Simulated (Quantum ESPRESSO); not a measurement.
## The (111) face of bcc Be (18-atom slab): surface electronic structure

How far below the vacuum do the levels of the (111) face of bcc Be (18-atom slab) lie, and where along the normal do they sit?

Main program and level: Quantum ESPRESSO 7.5; DFT, PBEsol, plane waves, ultrasoft GBRV pseudopotentials, scalar-relativistic.

Report form: the programs' logs are mostly left out.

This is not the structure that Be takes at ambient pressure and room temperature (hexagonal, No. 194); it is a model or a phase of other conditions.

## 1. Starting point

It takes space group Im-3m (No. 229, cubic). Conventional cell: a = 2.506 Å, b = 2.506 Å, c = 2.506 Å, α = 90.00°, β = 90.00°, γ = 90.00°. Be has 8 Be at 2.17 Å nearest.

## 2. The crystal that the slab is cut from

The crystal itself, as given and without relaxation, is the reference for what the surface changes.

Contents of scf.in:

```
&control
  calculation = 'scf'
  prefix = 'pes'
  outdir = './tmp'
  pseudo_dir = './pp'
  tprnfor = .true.
  tstress = .true.
/
&system
  ibrav = 0
  nat = 1
  ntyp = 1
  ecutwfc = 40.0
  ecutrho = 200.0
  occupations = 'smearing'
  nbnd = 6
  smearing = 'fd'
  degauss = 0.00367
/
&electrons
  conv_thr = 1e-09
  mixing_beta = 0.5
  electron_maxstep = 120
/
ATOMIC_SPECIES
Be 9.0122 be_pbesol_v1.4.uspp.F.UPF
CELL_PARAMETERS angstrom
 -1.253120951 1.253120951 1.253120951
 1.253120951 -1.253120951 1.253120951
 1.253120951 1.253120951 -1.253120951
ATOMIC_POSITIONS crystal
Be 0.000000000 0.000000000 0.000000000
K_POINTS automatic
12 12 12 0 0 0
```

Started as:

```sh
> OMP_NUM_THREADS=1 mpirun -n 8 pw.x -nk 8 -in scf.in > scf.out
```

Wall time 0.87 s (8 MPI ranks of Arm Neoverse V2, shared host).

Numbers from this step:

| Property | Result |
| --- | --- |
| free energy | -382.2020 eV |
| Fermi energy | 9.835 eV |
| pressure | -1.919 GPa |

The run ends at a pressure of -1.92 GPa.

## 3. Relaxing the atoms

System of this step: Be. The cell holds 18 atoms: 18 Be. Its edges and angles: a = 3.544 Å, b = 3.544 Å, c = 26.299 Å, α = 90.0°, β = 90.0°, γ = 60.0°. It derives from Be. How the cell was made: stoichiometric; both faces alike. Regions: L1, 1 atom (1 Be); L2, 1 atom (1 Be); L3, 1 atom (1 Be); mid, 4 atoms (4 Be); rest, 11 atoms (11 Be). Vacuum lies along c.

The cut or typed positions aren't at rest, and spectra shift with geometry, so the relaxation comes first. 6 atoms are held to stand for the bulk.

Contents of relax.in:

```
&control
  calculation = 'relax'
  prefix = 'pes'
  outdir = './tmp'
  pseudo_dir = './pp'
  tprnfor = .true.
  nstep = 45
  forc_conv_thr = 0.00117
/
&system
  ibrav = 0
  nat = 18
  ntyp = 1
  ecutwfc = 40.0
  ecutrho = 200.0
  occupations = 'smearing'
  nbnd = 50
  smearing = 'fd'
  degauss = 0.00367
/
&electrons
  conv_thr = 1.8e-08
  mixing_beta = 0.3
  electron_maxstep = 120
  mixing_mode = 'local-TF'
/
&ions
/
ATOMIC_SPECIES
Be 9.0122 be_pbesol_v1.4.uspp.F.UPF
CELL_PARAMETERS angstrom
 3.544361289 0.000000000 0.000000000
 1.772180645 3.069506917 0.000000000
 0.000000000 0.000000000 26.299325216
ATOMIC_POSITIONS crystal
Be 0.000000000 0.000000000 0.733833475
Be 0.333333333 0.333333333 0.706323654
Be 0.666666667 0.666666667 0.678813834
Be 0.000000000 0.000000000 0.651304013
Be 0.333333333 0.333333333 0.623794193
Be 0.666666667 0.666666667 0.596284372
Be 0.000000000 0.000000000 0.568774551 0 0 0
Be 0.333333333 0.333333333 0.541264731 0 0 0
Be 0.666666667 0.666666667 0.513754910 0 0 0
Be 0.000000000 0.000000000 0.486245090 0 0 0
Be 0.333333333 0.333333333 0.458735269 0 0 0
Be 0.666666667 0.666666667 0.431225449 0 0 0
Be 0.000000000 0.000000000 0.403715628
Be 0.333333333 0.333333333 0.376205807
Be 0.666666667 0.666666667 0.348695987
Be 0.000000000 0.000000000 0.321186166
Be 0.333333333 0.333333333 0.293676346
Be 0.666666667 0.666666667 0.266166525
K_POINTS automatic
12 12 1 0 0 0
```

Started as:

```sh
> OMP_NUM_THREADS=1 mpirun -n 8 pw.x -nk 8 -in relax.in > relax.out
```

Wall time 8.2 min (8 MPI ranks); 66 min of CPU time.

Relaxation path:

```
step  energy less that of the first step (eV)  largest force (eV/Å)
   1                                   0.0000                0.9164
   2                                  -0.0701                0.8288
   3                                  -0.1343                0.7509
   4                                  -0.2095                0.6340
   5                                  -0.2831                0.4521
   6                                  -0.3322                0.3380
   7                                  -0.3488                0.3790
   8                                  -0.3707                0.3618
   9                                  -0.3907                0.3805
  10                                  -0.3929                0.3774
  11                                  -0.3951                0.3714
  12                                  -0.3965                0.3742
  13                                  -0.3975                0.3853
  14                                  -0.3978                0.3931
```

The atoms that moved most (Å):

```
atom     dx     dy      dz  length
 Be3  0.000  0.000   0.318   0.318
Be16  0.000  0.000  -0.318   0.318
Be18  0.000  0.000   0.105   0.105
 Be1  0.000  0.000  -0.105   0.105
Be17  0.000  0.000   0.105   0.105
 Be2  0.000  0.000  -0.105   0.105
 Be5  0.000  0.000  -0.069   0.069
Be14  0.000  0.000   0.069   0.069
```

Final coordinates:

```cif
data_structure
_symmetry_space_group_name_H-M 'P 1'
_symmetry_Int_Tables_number 1
_cell_length_a 3.5444
_cell_length_b 3.5444
_cell_length_c 26.2993
_cell_angle_alpha 90.000
_cell_angle_beta 90.000
_cell_angle_gamma 60.000
_cell_volume 286.12
loop_
_atom_site_label
_atom_site_type_symbol
_atom_site_fract_x
_atom_site_fract_y
_atom_site_fract_z
_atom_site_occupancy
Be1 Be 0.00000 0.00000 0.72984 1
Be2 Be 0.33333 0.33333 0.70234 1
Be3 Be 0.66667 0.66667 0.69089 1
Be4 Be 0.00000 0.00000 0.65251 1
Be5 Be 0.33333 0.33333 0.62115 1
Be6 Be 0.66667 0.66667 0.59675 1
Be7 Be 0.00000 0.00000 0.56877 1
Be8 Be 0.33333 0.33333 0.54126 1
Be9 Be 0.66667 0.66667 0.51375 1
Be10 Be 0.00000 0.00000 0.48625 1
Be11 Be 0.33333 0.33333 0.45874 1
Be12 Be 0.66667 0.66667 0.43123 1
Be13 Be 0.00000 0.00000 0.40325 1
Be14 Be 0.33333 0.33333 0.37885 1
Be15 Be 0.66667 0.66667 0.34749 1
Be16 Be 0.00000 0.00000 0.30911 1
Be17 Be 0.33333 0.33333 0.29766 1
Be18 Be 0.66667 0.66667 0.27016 1
```

Numbers from this step:

```yaml
free_energy: -6876.9561 eV
fermi_energy: 2.413 eV
```

The relaxation ends 22 meV an atom lower, with a reported largest force of 0.39 eV/Å.

## 4. Self-consistent run

The self-consistent run comes first.

Contents of scf.in:

```
&control
  calculation = 'scf'
  prefix = 'pes'
  outdir = './tmp'
  pseudo_dir = './pp'
  tprnfor = .true.
/
&system
  ibrav = 0
  nat = 18
  ntyp = 1
  ecutwfc = 40.0
  ecutrho = 200.0
  occupations = 'smearing'
  nbnd = 50
  smearing = 'fd'
  degauss = 0.00367
/
&electrons
  conv_thr = 1.8e-08
  mixing_beta = 0.3
  electron_maxstep = 120
  mixing_mode = 'local-TF'
/
ATOMIC_SPECIES
Be 9.0122 be_pbesol_v1.4.uspp.F.UPF
CELL_PARAMETERS angstrom
 3.544361210 0.000000000 0.000000000
 1.772180600 3.069505410 0.000000000
 0.000000000 0.000000000 26.299323200
ATOMIC_POSITIONS crystal
Be 0.000000000 0.000000000 0.729842610
Be 0.333333330 0.333333330 0.702344370
Be 0.666666670 0.666666670 0.690892150
Be 0.000000000 0.000000000 0.652511790
Be 0.333333330 0.333333330 0.621153290
Be 0.666666670 0.666666670 0.596749110
Be 0.000000000 0.000000000 0.568774550
Be 0.333333330 0.333333330 0.541264730
Be 0.666666670 0.666666670 0.513754910
Be 0.000000000 0.000000000 0.486245090
Be 0.333333330 0.333333330 0.458735270
Be 0.666666670 0.666666670 0.431225450
Be 0.000000000 0.000000000 0.403250890
Be 0.333333330 0.333333330 0.378846710
Be 0.666666670 0.666666670 0.347488210
Be 0.000000000 0.000000000 0.309107850
Be 0.333333330 0.333333330 0.297655630
Be 0.666666670 0.666666670 0.270157390
K_POINTS automatic
12 12 1 0 0 0
```

Started as:

```sh
> OMP_NUM_THREADS=1 mpirun -n 8 pw.x -nk 8 -in scf.in > scf.out
```

Run time: 59 s. Hardware: 8 MPI ranks; 7.9 min of CPU time.

## 5. Planar potential and vacuum level

pp.x writes the bare plus Hartree potential and average.x takes its planar mean, whose flat part in the vacuum is the vacuum level.

Contents of pp.in:

```
&inputpp
  prefix = 'pes'
  outdir = './tmp'
  filplot = 'v.dat'
  plot_num = 11
/
```

Contents of average.in:

```
1
v.dat
1.0
400
3
3.779
```

Started as:

```sh
> OMP_NUM_THREADS=1 pp.x -in pp.in > pp.out
> OMP_NUM_THREADS=1 average.x < average.in > average.out
```

It took 1.6 s on 1 MPI rank.

This step gave:

- work function, upper face: 3.975 eV
- work function, lower face: 3.975 eV

The planar mean, electrostatic potential oscillates, so the rows of the table below give means over windows of 0.72 Å about each position, cut where the curve ends. Its maxima inside the range that stand out by 2 % of the span (Å: eV): 9.07: -4.09, 9.86: -5.50, 10.65: -6.08, 11.31: -5.81, 12.03: -5.93, 12.76: -5.96, 13.54: -5.96, 14.27: -5.93, 14.99: -5.81, 15.65: -6.08, 16.44: -5.50, 17.23: -4.09. Its minima: 7.69: -7.43, 9.60: -5.79, 10.32: -6.93, 10.98: -6.77, 11.70: -6.79, 12.43: -6.86, 13.15: -6.86, 13.87: -6.86, 14.60: -6.79, 15.32: -6.77, 15.98: -6.93, 16.70: -5.79, 18.61: -7.43.

From the Fermi level. The planar mean, electrostatic potential by z; means over each step:

z (Å), planar mean, electrostatic potential (eV) and a bar from the least value:
```
     0.36       3.98 ##############################
     1.08       3.98 ##############################
     1.80       3.98 ##############################
     2.52       3.98 ##############################
     3.24       3.97 ##############################
     3.96       3.97 ##############################
     4.68       3.93 ##############################
     5.40       3.70 #############################
     6.12       2.36 ##########################
     6.84      -2.00 ##############
     7.56      -6.69 #
     8.28      -6.33 ##
     9.00      -4.43 #######
     9.72      -5.63 ####
    10.44      -6.49 ##
    11.16      -6.29 ##
    11.88      -6.35 ##
    12.60      -6.40 ##
    13.32      -6.40 ##
    14.04      -6.39 ##
    14.76      -6.30 ##
    15.48      -6.43 ##
    16.20      -6.23 ##
    16.92      -5.00 ######
    17.64      -5.04 ######
    18.36      -7.15 
    19.08      -4.71 #######
    19.80       0.31 ####################
    20.52       3.26 ############################
    21.24       3.86 ##############################
    21.96       3.96 ##############################
    22.68       3.97 ##############################
    23.40       3.97 ##############################
    24.12       3.98 ##############################
    24.84       3.98 ##############################
    25.56       3.98 ##############################
```

## 6. Bands by layer

The bands are solved at chosen points on the fixed potential, and their plane-wave coefficients give each state's share by layer.

bands.in, as its differences from scf.in of step 4:

```diff
@@ -1,3 +1,3 @@
 &control
-  calculation = 'scf'
+  calculation = 'bands'
   prefix = 'pes'
@@ -5,3 +5,3 @@
   pseudo_dir = './pp'
-  tprnfor = .true.
+  verbosity = 'high'
 /
@@ -23,2 +23,3 @@
   mixing_mode = 'local-TF'
+  diago_full_acc = .true.
 /
@@ -49,3 +50,12 @@
 Be 0.666666670 0.666666670 0.270157390
-K_POINTS automatic
-12 12 1 0 0 0
+K_POINTS crystal
+38
+ -0.33333333 0.33333333 0.00000000 1
+ -0.37500000 0.31250000 0.00000000 1
+ -0.41666667 0.29166667 0.00000000 1
+ -0.45833333 0.27083333 0.00000000 1
+ 0.50000000 0.25000000 0.00000000 1
+ 0.45833333 0.22916667 0.00000000 1
+ ! [... 30 more points ...]
+ -0.37500000 0.25000000 0.00000000 1
+ -0.35416667 0.29166667 0.00000000 1
```

Started as:

```sh
> OMP_NUM_THREADS=1 mpirun -n 8 pw.x -nk 8 -in bands.in > bands.out
```

Elapsed: 50 s, on 8 MPI ranks; 6.6 min of CPU time.

A(k,E), total over k along the path and E. Zero: Fermi level.

Values in eV⁻¹, 12 rows by 16 columns, each cell a mean:
```
2.3 2.2 2.3 2.6 4.4 4.1 4.6 4.3 3.2 2.2 2.7 2.2 2.4 3.8 3.0 2.4
2.3 2.2 2.2 2.2 2.7 4.5 4.5 4.4 4.0 3.6 3.5 3.1 2.8 2.9 2.3 2.3
0.1 0.1 0.4 1.5 1.7 2.9 5.3 4.6 2.5 2.4 2.8 2.7 2.6 0.9 0.1 0.1
0.1 0.9 2.0 1.0 1.4 2.0 4.3 3.0 2.0 1.1 1.1 2.1 2.2 1.9 0.7 0.1
2.2 1.3 0.3 1.1 1.8 3.3 2.5 3.4 3.0 2.1 2.1 1.2 0.5 0.5 1.7 2.3
1.2 1.2 1.7 2.2 2.9 2.3 0.4 1.2 2.5 2.3 1.9 1.9 2.1 1.9 1.4 1.2
1.0 1.7 2.0 2.8 3.6 1.8 1.0 1.1 2.6 3.0 2.7 2.2 2.3 2.4 1.6 1.1
2.2 2.0 2.9 3.4 2.4 0.2 0.1 0.1 0.9 2.9 2.5 2.3 2.1 2.1 2.1 2.0
2.5 3.1 3.4 2.6 0.6 1.0 1.1 1.1 0.8 1.4 2.2 2.4 2.4 2.8 3.3 2.3
3.5 3.3 2.6 1.5 1.1 0.9 0.4 0.6 1.0 1.3 1.6 2.0 1.5 1.7 3.3 3.6
3.8 3.4 1.9 0.8 0.1 0.3 0.7 0.6 0.1 0.2 1.9 1.9 2.1 2.5 3.0 3.7
3.7 1.9 0.9 0.5 1.1 1.0 1.0 1.0 1.0 0.9 0.6 2.5 2.2 2.8 2.5 3.6
```
Columns: k along the path (Å⁻¹) from 0 to 2.80; rows upwards: E (eV) from -7.7 to 2.65.

A(k,E), top over k along the path and E. Zero: Fermi level.

Values in eV⁻¹, 12 rows by 16 columns, each cell a mean:
```
0.54 0.48 0.51 0.45 0.71 1.07 1.43 1.21 0.62 0.53 0.62 0.48 0.54 0.78 0.56 0.55
0.90 0.83 0.74 0.65 0.50 0.84 1.38 1.15 0.82 0.80 0.81 0.82 0.74 0.65 0.83 0.90
0.03 0.04 0.11 0.42 0.44 0.60 1.22 1.04 0.52 0.47 0.60 0.59 0.57 0.25 0.04 0.03
0.05 0.32 0.64 0.26 0.39 0.66 0.46 0.59 0.60 0.31 0.25 0.48 0.53 0.62 0.27 0.05
0.91 0.51 0.08 0.25 0.59 0.81 0.39 0.57 0.89 0.59 0.61 0.35 0.14 0.18 0.66 0.94
0.39 0.38 0.51 0.78 0.92 0.22 0.04 0.08 0.41 0.71 0.63 0.58 0.65 0.56 0.45 0.41
0.33 0.51 0.67 0.87 0.66 0.36 0.31 0.32 0.42 0.73 0.71 0.70 0.78 0.74 0.49 0.35
0.35 0.42 0.79 0.76 0.35 0.05 0.03 0.03 0.15 0.57 0.46 0.49 0.46 0.50 0.49 0.33
0.61 0.83 0.76 0.26 0.11 0.32 0.36 0.33 0.26 0.12 0.51 0.40 0.32 0.43 0.69 0.50
1.06 0.78 0.28 0.22 0.27 0.22 0.10 0.14 0.26 0.27 0.26 0.50 0.32 0.29 0.77 1.05
0.90 0.52 0.22 0.17 0.02 0.08 0.18 0.16 0.03 0.05 0.26 0.43 0.63 0.74 0.74 0.94
0.34 0.38 0.26 0.10 0.23 0.21 0.21 0.21 0.22 0.19 0.15 0.45 0.61 0.68 0.42 0.37
```
Columns: k along the path (Å⁻¹) from 0 to 2.80; rows upwards: E (eV) from -7.7 to 2.65.

A(k,E), middle over k along the path and E. Zero: Fermi level.

Values in eV⁻¹, 12 rows by 16 columns, each cell a mean:
```
0.53 0.53 0.55 0.80 1.06 0.62 0.53 0.65 0.68 0.42 0.56 0.52 0.53 0.84 0.88 0.58
0.19 0.20 0.24 0.32 0.70 0.88 0.63 0.53 0.74 0.71 0.60 0.45 0.39 0.70 0.23 0.19
0.01 0.01 0.05 0.21 0.27 0.70 0.71 0.95 0.56 0.59 0.65 0.66 0.66 0.15 0.02 0.01
0.01 0.07 0.21 0.14 0.17 0.31 1.29 0.61 0.27 0.14 0.21 0.42 0.40 0.21 0.05 0.01
0.08 0.08 0.05 0.20 0.19 0.38 0.60 0.71 0.36 0.33 0.30 0.14 0.06 0.05 0.09 0.08
0.12 0.13 0.24 0.21 0.41 0.66 0.17 0.46 0.48 0.28 0.32 0.29 0.26 0.24 0.15 0.12
0.09 0.22 0.22 0.47 0.64 0.50 0.17 0.20 0.69 0.60 0.25 0.28 0.35 0.36 0.22 0.11
0.60 0.43 0.53 0.48 0.74 0.03 0.02 0.02 0.26 0.62 0.70 0.38 0.28 0.32 0.46 0.54
0.43 0.56 0.59 0.89 0.15 0.12 0.12 0.12 0.10 0.49 0.43 0.67 0.78 0.68 0.64 0.46
0.56 0.53 0.77 0.48 0.21 0.15 0.07 0.09 0.18 0.32 0.32 0.36 0.34 0.46 0.55 0.50
0.56 0.87 0.65 0.16 0.02 0.05 0.12 0.10 0.02 0.05 0.59 0.33 0.30 0.36 0.76 0.69
1.24 0.56 0.13 0.08 0.20 0.19 0.18 0.18 0.19 0.18 0.09 0.63 0.39 0.43 0.23 0.95
```
Columns: k along the path (Å⁻¹) from 0 to 2.80; rows upwards: E (eV) from -7.7 to 2.65.

Peaks of A(k,E) at the labelled points: for each region the eleven nearest the zero at most, each over 6 % of that point's highest, and the highest may be left out; weight and spread sum the levels within three half widths or 0.3 eV, so near peaks share levels. Peaks of the spectral function, the first 40 of 94 rows:

```
point  weight on  E (eV)  A (1/eV)  weight near the peak  rms spread of levels (eV)
    K      total    -6.9      19.2                     3                      0.003
    K      total   -6.12     14.39                     3                      0.042
    K      total   -5.28     13.97                     3                      0.051
    K      total   -5.18     8.852                     3                      0.051
    K      total    -4.2     19.06                     3                      0.004
    K      total   -2.52     12.46                     2                          0
    K      total   -1.22     6.744                     2                      0.105
    K      total   -1.02     6.576                     2                      0.105
    K      total     1.5      12.7                     2                          0
    K      total    2.26     12.43                     2                          0
    K        top    -6.9     3.092                 0.483                      0.003
    K        top   -6.12     4.498                 0.941                      0.042
    K        top   -5.28     4.069                 0.897                      0.052
    K        top   -5.18     2.726                 0.897                      0.052
    K        top    -4.2      2.93                 0.459                      0.003
    K        top   -2.52     4.054                 0.651                          0
    K        top   -1.22     2.797                 0.837                      0.105
    K        top   -1.02     2.765                 0.837                      0.105
    K        top     1.5     4.882                  0.77                          0
    K        top    2.26      3.16                 0.509                          0
    K     middle   -7.66     9.223                 1.464                      0.004
    K     middle    -6.9     1.513                 0.229                      0.003
    K     middle   -6.12     2.924                 0.639                      0.043
    K     middle   -6.04     2.225                 0.639                      0.043
    K     middle   -5.28      1.76                  0.32                      0.042
    K     middle    -4.2      5.17                 0.815                      0.004
    K     middle   -2.52     1.204                 0.193                          0
    K     middle     1.5      1.02                 0.159                          0
    K     middle    2.26     2.625                 0.422                          0
    Γ      total   -2.94     6.282                     1                          0
    Γ      total   -1.16     6.634                     1                          0
    Γ      total   -0.66      15.8                     4                      0.045
    Γ      total   -0.58     15.88                     4                      0.045
    Γ      total    0.14     13.52                     4                      0.098
    Γ      total    0.32     13.68                     4                      0.098
    Γ      total    0.62     7.125                     3                      0.141
    Γ      total    1.08     14.39                     4                      0.069
    Γ      total     1.2     14.17                     4                      0.069
    Γ      total     2.1     18.78                     5                      0.085
    Γ      total    2.28     8.133                     5                      0.085
```

States with weight above 0.08 nearest the zero at K of the zone, within the window kept, -7.9 to 2.7 eV (levels that the program groups as degenerate share a row):

```
E (eV)  weight, total  weight, top  weight, middle
 -6.03           1.00         0.31            0.24
 -5.28           2.00         0.58            0.26
 -5.17           1.00         0.32            0.06
 -4.20           2.00         0.32            0.53
 -4.20           1.00         0.14            0.28
 -2.51           2.00         0.65            0.19
 -1.22           1.00         0.41            0.04
 -1.01           1.00         0.42            0.03
  1.50           2.00         0.77            0.16
  2.27           2.00         0.51            0.42
```

States with weight above 0.08 nearest the zero at Γ of the zone, within the window kept, -7.9 to 2.7 eV (levels that the program groups as degenerate share a row):

```
E (eV)  weight, total  weight, top  weight, middle
 -1.16           1.00         0.28            0.11
 -0.66           2.00         0.09            0.83
 -0.57           2.00         0.07            0.89
  0.13           2.00         0.36            0.14
  0.33           2.00         0.38            0.10
  0.62           1.00         0.32            0.14
  1.07           2.00         0.61            0.36
  1.21           2.00         0.69            0.34
  2.05           2.00         0.61            0.25
  2.12           2.00         0.64            0.12
```

States with weight above 0.08 nearest the zero at M of the zone, within the window kept, -7.9 to 2.7 eV (levels that the program groups as degenerate share a row):

```
E (eV)  weight, total  weight, top  weight, middle
 -1.84           1.00         0.31            0.12
 -1.70           1.00         0.31            0.11
 -0.52           1.00         0.27            0.17
 -0.15           1.00         0.19            0.21
  0.43           1.00         0.33            0.19
  0.82           1.00         0.22            0.15
  0.91           1.00         0.04            0.51
  1.60           1.00         0.28            0.06
  1.69           1.00         0.37            0.02
  1.97           1.00         0.21            0.26
```

## 7. Outcome

* work function: 3.98 eV
* states held at the top: -1.01 eV at K (42 % on each face); -1.22 eV at K (42 % on each face); 1.69 eV at M (37 % on each face)

The Fermi level of the (111) face of bcc Be (18-atom slab) lies 3.98 eV below the vacuum. 3 levels of weight over 0.3 between −3.0 and 2.7 eV at the labelled points keep to the outer layers (over 36 % in the top region, under 6 % in the middle), as surface states do; of these the nearest to the zero is at -1.01 eV (K). The structure comes from a computed Materials Project entry, not from a measurement. The slab's own atoms span 12.1 Å, so bulk bands appear as a few quantum-well levels, and states of the two faces can mix.

[Logs are printed without paths, hosts, clocks, repeated set-up lines and the standing remarks that a program may print on its own settings, such as how far it seeks lower states.]

[Hosts, paths, dates, database ids (printed as entryN), source tags and the programs' standing remarks are cut or masked in the printed files.]

[Maps of the electrostatic potential energy from the unnamed code leave out the sawtooth potential of an applied field or a dipole correction, so their vacuum need not be flat; work functions include it.]
